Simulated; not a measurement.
# SnS (Pnma): converging the G0W0 gap

How do accuracy and time trade against each other in G0W0 on SnS (Pnma)?

Main program and level: unnamed code; G0W0 on PBE, plane waves, PAW.

Most raw output is cut from this account.

## (1) The starting structure

It takes space group Pnma (No. 62, orthorhombic). The conventional cell has a = 11.200 Å, b = 3.987 Å, c = 4.334 Å, α = 90.00°, β = 90.00°, γ = 90.00°. Sn has 3 S at 2.63 to 2.67 Å nearest. S has 3 Sn at 2.63 to 2.67 Å nearest. Farther neighbours and most contacts between anions are not listed.

The cell and positions come from the Crystallography Open Database and are kept as given unless a step says otherwise. The default PAW set here is soft_2. Its files were made with PBE.

## (2) 174 empty bands, screening to 54 eV

Now the one-shot GW correction: screening in the RPA, then the self-energy of the levels asked for.

input.yaml

```yaml
crystal:
  lattice:
    - [11.2, 0.0, 0.0]
    - [0.0, 3.987, 0.0]
    - [0.0, 0.0, 4.334]
  atoms:
    - { symbol: Sn, position: [0.1194, 0.25, 0.1198] }
    - { symbol: Sn, position: [0.3806, 0.75, 0.6198] }
    - { symbol: Sn, position: [0.6194, 0.25, 0.3802] }
    - { symbol: Sn, position: [0.8806, 0.75, 0.8802] }
    - { symbol: S, position: [0.8508, 0.25, 0.4793] }
    - { symbol: S, position: [0.6492, 0.75, 0.9793] }
    - { symbol: S, position: [0.3508, 0.25, 0.0207] }
    - { symbol: S, position: [0.1492, 0.75, 0.5207] }
kpoints:
  mp_grid: { grid: [2, 4, 4] }
hamiltonian:
  xc: pbe
scf:
  occupations: { method: fixed }
gw:
  n_empty_bands: 174
  ecut_chi: 54
  qp_bands: [v2, c2]
  qp_kpoints: band_edges
  screening: { model: contour_deformation }
```

Launch:

```sh
dft run input.yaml --threads 2 --pin off --max-ram 92160MiB --backend cuda --events-out ev --progress --plain --runs-dir out --devices 1 --max-vram 13GiB  # rebuilt from the run's record
```

Run time: 20 s. Hardware: 1 × NVIDIA H100 80GB HBM3 (shared by 6 runs) with 2 threads of AMD EPYC 7R13 (Zen 3), shared host; peak memory 1.5 GiB.

This step gave:

```
bands summed                                 : 214
RPA ε∞ on this mesh (eigenvalues)            : 12.59, 13.24, 17.46
plane waves in the screening matrix          : 189
q-points in the mesh                         : 32
G0W0 gap on the mesh                         : 1.163 eV
k of the valence top                         : -0.5, 0, -0.5
k of the conduction bottom                   : 0, 0, 0
starting gap on the mesh                     : 0.9894 eV
Z at the valence top                         : 0.7622
Z at the conduction bottom                   : 0.7797
least direct G0W0 gap on the computed points : 1.597 eV
```

The gap on the mesh goes from 0.99 eV to 1.16 eV, a correction of +0.17 eV. Between the two edge states, bare exchange in place of the xc potential would open the gap by 4.16 eV, and correlation takes back 3.99 eV.

## (3) 493 empty bands, screening to 108 eV

Another rung: the empty bands reach about as high as the screening cutoff, so the two stay in balance.

Edit input.yaml of step 2 so:

```diff
@@ -21,4 +21,4 @@
 gw:
-  n_empty_bands: 174
-  ecut_chi: 54
+  n_empty_bands: 493
+  ecut_chi: 108
   qp_bands: [v2, c2]
```

It took 40 s on 1 × NVIDIA H100 80GB HBM3 (shared by 6 runs) with 2 threads; peak memory 2.5 GiB; 68 s of CPU time.

This step gave:

| Item | Value |
| --- | --- |
| bands summed | 533 |
| RPA ε∞ on this mesh (eigenvalues) | 12.52, 13.16, 17.38 |
| plane waves in the screening matrix | 491 |
| q-points in the mesh | 32 |
| G0W0 gap on the mesh | 1.282 eV |
| k of the valence top | -0.5, 0, -0.5 |
| k of the conduction bottom | 0, 0, 0 |
| starting gap on the mesh | 0.9894 eV |
| Z at the valence top | 0.7573 |
| Z at the conduction bottom | 0.7775 |
| least direct G0W0 gap on the computed points | 1.733 eV |

Against the run with 2×4×4 mesh, 174 empty bands, screening to 54 eV, the gap moves by +0.12 eV.

## (4) 1061 empty bands, screening to 180 eV

Edit input.yaml of step 3 so:

```diff
@@ -21,4 +21,4 @@
 gw:
-  n_empty_bands: 493
-  ecut_chi: 108
+  n_empty_bands: 1061
+  ecut_chi: 180.0
   qp_bands: [v2, c2]
```

The job ended after 55 s (1 × NVIDIA H100 80GB HBM3 (shared by 6 runs) with 2 threads; peak memory 5.4 GiB).

Numbers from this step:

* bands summed: 1101
* RPA ε∞ on this mesh (eigenvalues): 12.51, 13.14, 17.36
* plane waves in the screening matrix: 1065
* G0W0 gap on the mesh: 1.369 eV
* k of the valence top: -0.5, 0, -0.5
* k of the conduction bottom: 0, 0, 0
* starting gap on the mesh: 0.9894 eV
* least direct G0W0 gap on the computed points: 1.820 eV

Against the run with 2×4×4 mesh, 493 empty bands, screening to 108 eV, the gap moves by +0.09 eV.

## (5) Changing the frequency model: 2×4×4 mesh, 1061 empty bands, screening to 180 eV, plasmon pole

A plasmon pole stands in for the full frequency dependence of the screening; this run shows what that costs in accuracy.

Edit input.yaml of step 4 so:

```diff
@@ -25,2 +25,2 @@
   qp_kpoints: band_edges
-  screening: { model: contour_deformation }
+  screening: { model: godby_needs }
```

Elapsed: 2.1 min, on 1 × NVIDIA H100 80GB HBM3 (shared by 6 runs) with 2 threads; peak memory 6.2 GiB; 3.6 min of CPU time.

Numbers from this step:

```
bands summed                                 : 1101
plasmon-pole fit frequency                   : 23.87 eV
RPA ε∞ on this mesh (eigenvalues)            : 12.51, 13.14, 17.36
plane waves in the screening matrix          : 1065
G0W0 gap on the mesh                         : 1.328 eV
k of the valence top                         : -0.5, 0, -0.5
k of the conduction bottom                   : 0, 0, 0
starting gap on the mesh                     : 0.9894 eV
least direct G0W0 gap on the computed points : 1.754 eV
```

Against the run with 2×4×4 mesh, 1061 empty bands, screening to 180 eV, the gap moves by −0.04 eV.

## (6) Changing the files and raising the bands: 2×4×4 mesh, 1573 empty bands, screening to 234 eV, hard PAW files

Other atomic data (hard PAW) test the pseudisation: the cutoff goes from 420 to 640 eV and the valence electrons from 80 to 112, which opens shells that were frozen. Bands and screening cutoff change too, so the step is no clean test of the files.

Edit input.yaml of step 5 so:

```diff
@@ -18,2 +18,3 @@
   xc: pbe
+  pseudopotentials: { kind: paw, source: dft }
 scf:
@@ -21,6 +22,6 @@
 gw:
-  n_empty_bands: 1061
-  ecut_chi: 180.0
+  n_empty_bands: 1573
+  ecut_chi: 234.0
   qp_bands: [v2, c2]
   qp_kpoints: band_edges
-  screening: { model: godby_needs }
+  screening: { model: contour_deformation }
```

The job ended after 4.4 min (1 × NVIDIA H100 80GB HBM3 (shared by 6 runs) with 2 threads; peak memory 12 GiB).

Numbers from this step:

| Quantity | Value |
| --- | --- |
| bands summed | 1629 |
| RPA ε∞ on this mesh (eigenvalues) | 12.50, 13.14, 17.35 |
| plane waves in the screening matrix | 1557 |
| G0W0 gap on the mesh | 1.377 eV |
| k of the valence top | -0.5, 0, -0.5 |
| k of the conduction bottom | 0, 0, 0 |
| starting gap on the mesh | 0.9906 eV |
| least direct G0W0 gap on the computed points | 1.824 eV |

Against the run with 2×4×4 mesh, 1061 empty bands, screening to 180 eV, the gap moves by +0.008 eV.

## (7) Convergence and cost

Times are wall times on 1 × NVIDIA H100 80GB HBM3 (shared by 6 runs) with 2 threads of AMD EPYC 7R13 (Zen 3), shared host, good to a factor of about two.

```
 mesh        files            frequency  bands summed  cutoff (eV)  start (eV)  G0W0 (eV)     time  host memory (GiB)
2×4×4  default PAW  contour deformation           214           54       0.989      1.163     20 s                1.5
2×4×4  default PAW  contour deformation           533          108       0.989      1.282     40 s                2.5
2×4×4  default PAW  contour deformation          1101          180       0.989      1.369     55 s                5.4
2×4×4  default PAW         plasmon pole          1101          180       0.989      1.328  2.1 min                6.2
2×4×4     hard PAW  contour deformation          1629          234       0.991      1.377  4.4 min                 12
```

The parts of the quasiparticle energy at the two band edges (eV; QP = start + Σx + Σc − Vxc):

```
       run               edge  start      Σx     Σc     Vxc     Z    QP
 214 bands        valence top   8.23  -16.10   0.83  -15.43  0.76  8.39
 214 bands  conduction bottom   9.22   -8.23  -3.16  -11.73  0.78  9.56
 533 bands        valence top   8.23  -16.10   0.42  -15.43  0.76  7.98
 533 bands  conduction bottom   9.22   -8.23  -3.46  -11.73  0.78  9.26
1101 bands        valence top   8.23  -16.10   0.19  -15.43  0.76  7.76
1101 bands  conduction bottom   9.22   -8.23  -3.59  -11.73  0.78  9.12
```

## (8) Outcome

| Item | Value |
| --- | --- |
| 214 bands, 54 eV | 1.163 eV |
| 533 bands, 108 eV | 1.282 eV |
| 1101 bands, 180 eV | 1.369 eV |
| estimated limit in bands and cutoff | 1.45 eV |
| mesh and start | 2×4×4, PBE |

**Reading.** A line in one over the bands through the two highest rungs gives 1.45 eV, +0.08 eV from the top rung; the pair below gives 1.36 eV, so the estimate is still climbing. The rungs stand 0.29 eV (214 bands), 0.17 eV (533 bands) and 0.08 eV (1101 bands) from it. From 214 to 1101 bands the gap moves by +0.21 eV while the time grows 2.7-fold. Σc changes by −0.64 eV at the valence top and −0.43 eV at the conduction bottom, so the levels themselves move more than the gap between them. The plasmon-pole model gives −0.04 eV against contour deformation, 11 % of the correction, and saved no time in this program. With hard PAW files and 1629 bands the gap is 1.38 eV; the line for the default PAW files gives 1.40 eV at that count, a difference of −0.02 eV that holds the line's own error too. The cheapest rung within 0.1 eV of this estimate is that with 1101 bands (55 s). The 2×4×4 mesh misses a band edge: over a band path and its finer mesh (run apart) the PBE gap is 0.77 eV, so the G0W0 gap over the zone may lie about 0.22 eV below its value on the mesh. The 2×4×4 mesh is coarse for this cell (its supercell is 16 Å along the shortest edge). The RPA ε∞ on it, from the PBE start, is 12.51, 13.14 and 17.36; such meshes misread the long-range screening, most where the gap is narrow. The many-body steps are scalar-relativistic: spin-orbit coupling is not in them.

[Paths, hosts, dates, memory and timing lines, banners, echoed tables and standing remarks are left out of the program output.]

[Logs are printed without paths, hosts, clocks, repeated set-up lines and the standing remarks that a program may print on its own settings, such as how far it seeks lower states.]

[Runs of the session that timed out or met a known fault of the program may be left out.]

[Cells called generated may have been cut or substituted from an entry of the Crystallography Open Database or the Materials Project.]

[Hosts, paths, dates, database ids (printed as entryN), source tags and the programs' standing remarks are cut or masked in the printed files.]
